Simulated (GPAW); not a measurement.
## InS (Pnnm): G0W0 with GPAW, start to end

How does a plane-wave GW calculation on InS (Pnnm) run from the first input to the gap?

Main program and level: GPAW 26.7.0; LDA and many-body steps on it, plane waves.

Report form: the programs' logs are mostly left out.

The database entry behind the starting cell differs from later determinations by our own check (old, unrefined inner coordinates), so it need not match the best structure at ambient conditions.

### 1. Set-up

Symmetry: Pnnm, No. 58, orthorhombic system. Conventional cell: a = 4.443 Å, b = 10.642 Å, c = 3.940 Å, α = 90.00°, β = 90.00°, γ = 90.00°. In has 3 S at 2.56 to 2.58 Å and 1 In at 2.80 Å nearest. Nearest to S lie 3 In at 2.56 to 2.58 Å. Farther neighbours and most contacts between anions are not listed.

The cell and positions come from the Crystallography Open Database and are kept as given unless a step says otherwise.

### 2. Ground state

This step: GPAW 26.7.0; DFT, LDA, plane waves, PAW.

The ground-state density comes first.

run.py

```python
import json
import numpy as np
from gpaw.mpi import world
from ase import Atoms
from gpaw import GPAW, PW, FermiDirac

atoms = Atoms(['In', 'In', 'In', 'In', 'S', 'S', 'S', 'S'],
    cell=[[4.4430000000, 0.0000000000, 0.0000000000],
      [0.0000000000, 10.6420000000, 0.0000000000],
      [0.0000000000, 0.0000000000, 3.9400000000]],
    scaled_positions=[[0.1250000000, 0.1210000000, 0.0000000000],
      [0.8750000000, 0.8790000000, 0.0000000000],
      [0.6250000000, 0.3790000000, 0.5000000000],
      [0.3750000000, 0.6210000000, 0.5000000000],
      [0.9950000000, 0.3550000000, 0.0000000000],
      [0.0050000000, 0.6450000000, 0.0000000000],
      [0.4950000000, 0.1450000000, 0.5000000000],
      [0.5050000000, 0.8550000000, 0.5000000000]],
    pbc=(True, True, True))
calc = GPAW(mode=PW(450),
    xc='LDA',
    kpts={'size': (6, 2, 6), 'gamma': True},
    occupations=FermiDirac(0.001),
    nbands=-10,
    convergence={'density': 1e-6, 'bands': -3},
    maxiter=100,
    txt='gs.txt')
atoms.calc = calc
res = {'energy': atoms.get_potential_energy()}
kpts = calc.get_ibz_k_points()
res['kpts'] = kpts
res['eigenvalues'] = [calc.get_eigenvalues(kpt=k) for k in range(len(kpts))]
res['n_electrons'] = calc.get_number_of_electrons()
calc.write('gs.gpw')

if world.rank == 0:
    with open('result.json', 'w') as f:
        json.dump(res, f, default=lambda x: x.tolist())
```

On the command line:

```bash
> mpirun -n 8 gpaw python run.py
```

Wall time 32 s (8 MPI ranks of Arm Neoverse V2, shared host); peak memory 1.7 GiB.

This step gave:

* total energy: -36.49 eV
* gap: 0.9230 eV
* k of the valence top: 0.3333, 0, 0
* k of the conduction bottom: 0.5, 0.5, 0.5
* least direct gap: 1.589 eV

The gap is indirect, with the least direct gap 0.67 eV higher.

### 3. Bands along the symmetry lines

The cheap functional maps the bands first; the places of the edges decide which points the dearer methods must see.

run.py

```python
import json
import numpy as np
from gpaw.mpi import world
from gpaw import GPAW

path = [[0.000000, 0.000000, 0.000000],
    [0.062500, 0.000000, 0.000000],
    [0.125000, 0.000000, 0.000000],
    [0.187500, 0.000000, 0.000000],
    [0.250000, 0.000000, 0.000000],
    [0.312500, 0.000000, 0.000000],
    [0.375000, 0.000000, 0.000000],
    [0.437500, 0.000000, 0.000000],
    [0.500000, 0.000000, 0.000000],
    [0.500000, 0.062500, 0.000000],
    [0.500000, 0.125000, 0.000000],
    [0.500000, 0.187500, 0.000000],
    [0.500000, 0.250000, 0.000000],
    [0.500000, 0.312500, 0.000000],
    [0.500000, 0.375000, 0.000000],
    [0.500000, 0.437500, 0.000000],
    [0.500000, 0.500000, 0.000000],
    [0.437500, 0.500000, 0.000000],
    [0.375000, 0.500000, 0.000000],
    [0.312500, 0.500000, 0.000000],
    [0.250000, 0.500000, 0.000000],
    [0.187500, 0.500000, 0.000000],
    [0.125000, 0.500000, 0.000000],
    [0.062500, 0.500000, 0.000000],
    [0.000000, 0.500000, 0.000000],
    [0.000000, 0.437500, 0.000000],
    [0.000000, 0.375000, 0.000000],
    [0.000000, 0.312500, 0.000000],
    [0.000000, 0.250000, 0.000000],
    [0.000000, 0.187500, 0.000000],
    [0.000000, 0.125000, 0.000000],
    [0.000000, 0.062500, 0.000000],
    [0.000000, 0.000000, 0.000000],
    [0.000000, 0.000000, 0.062500],
    [0.000000, 0.000000, 0.125000],
    [0.000000, 0.000000, 0.187500],
    [0.000000, 0.000000, 0.250000],
    [0.000000, 0.000000, 0.312500],
    [0.000000, 0.000000, 0.375000],
    [0.000000, 0.000000, 0.437500],
    [0.000000, 0.000000, 0.500000],
    [0.062500, 0.000000, 0.500000],
    [0.125000, 0.000000, 0.500000],
    [0.187500, 0.000000, 0.500000],
    [0.250000, 0.000000, 0.500000],
    [0.312500, 0.000000, 0.500000],
    [0.375000, 0.000000, 0.500000],
    [0.437500, 0.000000, 0.500000],
    [0.500000, 0.000000, 0.500000],
    [0.500000, 0.062500, 0.500000],
    [0.500000, 0.125000, 0.500000],
    [0.500000, 0.187500, 0.500000],
    [0.500000, 0.250000, 0.500000],
    [0.500000, 0.312500, 0.500000],
    [0.500000, 0.375000, 0.500000],
    [0.500000, 0.437500, 0.500000],
    [0.500000, 0.500000, 0.500000],
    [0.437500, 0.500000, 0.500000],
    [0.375000, 0.500000, 0.500000],
    [0.312500, 0.500000, 0.500000],
    [0.250000, 0.500000, 0.500000],
    [0.187500, 0.500000, 0.500000],
    [0.125000, 0.500000, 0.500000],
    [0.062500, 0.500000, 0.500000],
    [0.000000, 0.500000, 0.500000],
    [0.000000, 0.437500, 0.500000],
    [0.000000, 0.375000, 0.500000],
    [0.000000, 0.312500, 0.500000],
    [0.000000, 0.250000, 0.500000],
    [0.000000, 0.187500, 0.500000],
    [0.000000, 0.125000, 0.500000],
    [0.000000, 0.062500, 0.500000],
    [0.000000, 0.000000, 0.500000],
    [0.500000, 0.000000, 0.000000],
    [0.500000, 0.000000, 0.062500],
    [0.500000, 0.000000, 0.125000],
    [0.500000, 0.000000, 0.187500],
    [0.500000, 0.000000, 0.250000],
    [0.500000, 0.000000, 0.312500],
    [0.500000, 0.000000, 0.375000],
    [0.500000, 0.000000, 0.437500],
    [0.500000, 0.000000, 0.500000],
    [0.000000, 0.500000, 0.000000],
    [0.000000, 0.500000, 0.062500],
    [0.000000, 0.500000, 0.125000],
    [0.000000, 0.500000, 0.187500],
    [0.000000, 0.500000, 0.250000],
    [0.000000, 0.500000, 0.312500],
    [0.000000, 0.500000, 0.375000],
    [0.000000, 0.500000, 0.437500],
    [0.000000, 0.500000, 0.500000],
    [0.500000, 0.500000, 0.000000],
    [0.500000, 0.500000, 0.062500],
    [0.500000, 0.500000, 0.125000],
    [0.500000, 0.500000, 0.187500],
    [0.500000, 0.500000, 0.250000],
    [0.500000, 0.500000, 0.312500],
    [0.500000, 0.500000, 0.375000],
    [0.500000, 0.500000, 0.437500],
    [0.500000, 0.500000, 0.500000]]
calc = GPAW('gs.gpw').fixed_density(kpts=path,
    symmetry='off',
    nbands=48,
    convergence={'bands': 44},
    txt='bands.txt')
res = {}
kpts = calc.get_ibz_k_points()
res['kpts'] = kpts
res['eigenvalues'] = [calc.get_eigenvalues(kpt=k) for k in range(len(kpts))]
res['n_electrons'] = calc.get_number_of_electrons()

if world.rank == 0:
    with open('result.json', 'w') as f:
        json.dump(res, f, default=lambda x: x.tolist())
```

On the command line:

```bash
> mpirun -n 8 gpaw python run.py
```

Run time: 69 s. Hardware: 8 MPI ranks; peak memory 2.1 GiB.

This step gave:

- gap: 0.5102 eV
- k of the valence top: 0.375, 0, 0
- k of the conduction bottom: 0, 0.3125, 0
- least direct gap: 1.285 eV

The gap is 0.510 eV, −0.413 eV from the run before at this level.

The electronic bands at the labelled points (eV, zero at the top of the highest filled band):

| point | band 35 | band 36 | band 37 | band 38 | band 39 | band 40 | band 41 | band 42 |
| --- | --- | --- | --- | --- | --- | --- | --- | --- |
| Γ | -1.88 | -1.39 | -1.27 | -1.04 | 1.08 | 2.23 | 2.98 | 3.25 |
| halfway | -1.32 | -1.29 | -1.18 | -0.53 | 1.75 | 2.19 | 2.70 | 3.01 |
| X | -0.86 | -0.86 | -0.36 | -0.36 | 1.68 | 1.68 | 2.90 | 2.90 |
| halfway | -1.18 | -1.18 | -0.27 | -0.27 | 1.65 | 1.65 | 2.86 | 2.86 |
| S | -1.61 | -1.61 | -0.21 | -0.21 | 1.59 | 1.59 | 2.93 | 2.93 |
| halfway | -1.48 | -1.48 | -0.62 | -0.62 | 1.36 | 1.36 | 2.74 | 2.74 |
| Y | -1.51 | -1.51 | -1.19 | -1.19 | 0.86 | 0.86 | 3.36 | 3.36 |
| halfway | -1.74 | -1.46 | -1.33 | -0.78 | 0.58 | 1.75 | 3.17 | 3.64 |
| Γ | -1.88 | -1.39 | -1.27 | -1.04 | 1.08 | 2.23 | 2.98 | 3.25 |
| halfway | -1.56 | -1.32 | -1.25 | -1.06 | 2.09 | 2.32 | 2.52 | 3.27 |
| Z | -1.19 | -1.19 | -0.98 | -0.98 | 1.78 | 1.78 | 2.65 | 2.65 |
| halfway | -1.98 | -1.98 | -1.36 | -1.36 | 2.23 | 2.23 | 2.73 | 2.73 |
| U | -2.70 | -2.70 | -2.07 | -2.07 | 1.94 | 1.94 | 3.69 | 3.69 |
| halfway | -2.53 | -2.53 | -1.63 | -1.63 | 1.40 | 1.40 | 3.77 | 3.77 |
| R | -2.84 | -2.84 | -1.09 | -1.09 | 0.81 | 0.81 | 3.86 | 3.86 |
| halfway | -1.84 | -1.84 | -1.18 | -1.18 | 1.36 | 1.36 | 3.07 | 3.07 |
| T | -1.41 | -1.41 | -0.94 | -0.94 | 1.73 | 1.73 | 2.59 | 2.59 |
| halfway | -1.29 | -1.29 | -0.96 | -0.96 | 1.79 | 1.79 | 2.57 | 2.57 |
| Z | -1.19 | -1.19 | -0.98 | -0.98 | 1.78 | 1.78 | 2.65 | 2.65 |
| jump to X | -0.86 | -0.86 | -0.36 | -0.36 | 1.68 | 1.68 | 2.90 | 2.90 |
| halfway | -1.52 | -1.52 | -0.98 | -0.98 | 2.21 | 2.21 | 3.28 | 3.28 |
| U | -2.70 | -2.70 | -2.07 | -2.07 | 1.94 | 1.94 | 3.69 | 3.69 |
| jump to Y | -1.51 | -1.51 | -1.19 | -1.19 | 0.86 | 0.86 | 3.36 | 3.36 |
| halfway | -1.69 | -1.69 | -0.81 | -0.81 | 1.42 | 1.42 | 3.08 | 3.08 |
| T | -1.41 | -1.41 | -0.94 | -0.94 | 1.73 | 1.73 | 2.59 | 2.59 |
| jump to S | -1.61 | -1.61 | -0.21 | -0.21 | 1.59 | 1.59 | 2.93 | 2.93 |

### 4. Empty states on the mesh, 4×2×4 mesh, 159 bands

The sums over transitions need many empty states on a uniform mesh; this step solves for them.

run.py

```python
import json
import numpy as np
from gpaw.mpi import world
from gpaw import GPAW

calc = GPAW('gs.gpw').fixed_density(kpts={'size': (4, 2, 4), 'gamma': True},
    nbands=185,
    convergence={'bands': 159},
    txt='nscf.txt')
calc.write('full.gpw', mode='all')
res = {}
kpts = calc.get_ibz_k_points()
res['kpts'] = kpts
res['eigenvalues'] = [calc.get_eigenvalues(kpt=k) for k in range(len(kpts))]
res['n_electrons'] = calc.get_number_of_electrons()

if world.rank == 0:
    with open('result.json', 'w') as f:
        json.dump(res, f, default=lambda x: x.tolist())
```

On the command line:

```bash
> mpirun -n 8 gpaw python run.py
```

Elapsed: 77 s, on 8 MPI ranks; peak memory 1.8 GiB; 9.3 min of CPU time.

Numbers from this step:

- gap: 1.027 eV
- k of the valence top: 0.5, 0.5, 0
- k of the conduction bottom: 0.5, 0.5, 0.5
- least direct gap: 1.806 eV
- k points computed: 18
- lowest point of the top converged band, above the valence top: 36.20 eV

On this mesh the gap is 1.027 eV. The earlier step found 0.923 eV, so this mesh misses an edge.

### 5. Screening and self-energy, 4×2×4 mesh, 149 bands, screening to 50 eV

G0W0 replaces the xc potential by the self-energy, built once from these orbitals. Only a window of levels is corrected, while the sums run over the empty bands that the input names.

This step: G0W0 on LDA, plane waves, PAW.

run.py

```python
import json
import numpy as np
from gpaw.mpi import world
from gpaw.response.g0w0 import G0W0

gw = G0W0('full.gpw',
    filename='gw',
    kpts=[0, 15, 17],
    bands=(36, 40),
    ecut=50,
    nbands=149,
    integrate_gamma='WS',
    ppa=True)
gw.calculate()
res = {mode: {k: v for k, v in r.items() if k != 'sigma_eskwn'}
       for mode, r in gw.all_results.items()}

if world.rank == 0:
    with open('result.json', 'w') as f:
        json.dump(res, f, default=lambda x: x.tolist())
```

On the command line:

```bash
> mpirun -n 8 gpaw python run.py
```

It took 2.4 min on 8 MPI ranks; peak memory 3.1 GiB; 17 min of CPU time.

Numbers from this step:

```
G0W0 gap on the points computed              : 1.813 eV
least direct G0W0 gap on the computed points : 2.473 eV
Z at the valence top                         : 0.7845
Z at the conduction bottom                   : 0.7986
starting gap on the mesh                     : 1.027 eV
k of the valence top                         : 0.5, 0.5, 0
k of the conduction bottom                   : 0.5, 0.5, 0.5
```

The gap on the mesh goes from 1.03 eV to 1.81 eV, a correction of +0.79 eV. The start differs from the 0.92 eV found before because the two sample other k points.

Limits: finite bands, cutoff and mesh; no spin-orbit coupling; coarse k mesh. v1 is the top filled band, c1 the lowest empty one. Levels before and after the correction, in eV, zero at the valence-band top of each column:

```csv
,conduction bottom,valence top
Kohn-Sham,1.03,0.00
G0W0,1.81,0.00
```

```csv
,level,energy (eV)
Kohn-Sham,(0.5 0.5 0) v2-v1,0.000
Kohn-Sham,(0.5 0.5 0) c1-c2,1.806
Kohn-Sham,(0.5 0.5 0.5) v2-v1,-0.880
Kohn-Sham,(0.5 0.5 0.5) c1-c2,1.027
G0W0,(0.5 0.5 0) v2-v1,-0.001
G0W0,(0.5 0.5 0) c1-c2,2.473
G0W0,(0.5 0.5 0.5) v2-v1,-1.031
G0W0,(0.5 0.5 0.5) c1-c2,1.813
```

### 6. Where the time went

Times are wall times on 8 MPI ranks of Arm Neoverse V2, shared host, good to a factor of about two.

```
                          step     time  share  memory (GiB)
                  ground state     32 s   10 %           1.7
bands along the symmetry lines     69 s   22 %           2.1
      empty states on the mesh     77 s   24 %           1.8
     screening and self-energy  2.4 min   44 %           3.1
```

### 7. Outcome

```
LDA gap                              : 0.51 eV, indirect
G0W0 gap on the mesh                 : 1.81 eV
G0W0 gap over the zone (rigid shift) : 1.30 eV
GW settings                          : 4×2×4 mesh, 149 bands, screening to 50 eV, Godby-Needs plasmon pole
known limits                         : not at the basis limit; no spin-orbit coupling; coarse k mesh
```

G0W0 moves the gap on the mesh from 1.03 eV to 1.81 eV (+0.79 eV), with Z of 0.78 and 0.80 at the edges. The mesh misses the band edges by 0.52 eV in all; a rigid shift gives 1.30 eV for the zone. Only 3 of the mesh's irreducible points were corrected, so a valley elsewhere could overtake. The dearest step here is «screening and self-energy». Bands and cutoff are finite, so the gap is not at the basis limit. The miss can reach some tenths of an eV and take either sign; the mesh is an error of its own. These stock PAW sets were not made for GW. In the G0W0 run levels were corrected at 3 k points alone, so a gap called «on the mesh» is the least over those, and an edge elsewhere would be missed. A denser mesh or path gives a starting gap of 0.51 eV: the GW mesh misses a band edge, so its gaps are not the fundamental one. The 4×2×4 mesh is coarse for this cell, which bears on the long-range parts of exchange and screening. The many-body steps are scalar-relativistic: spin-orbit coupling is not in them.

[Paths, hosts, dates, memory and timing lines, banners, echoed tables and standing remarks are left out of the program output.]

[Logs are printed without paths, hosts, clocks, repeated set-up lines and the standing remarks that a program may print on its own settings, such as how far it seeks lower states.]

[Runs of the session that timed out or met a known fault of the program may be left out.]

[Hosts, paths, dates, database ids (printed as entryN), source tags and the programs' standing remarks are cut or masked in the printed files.]
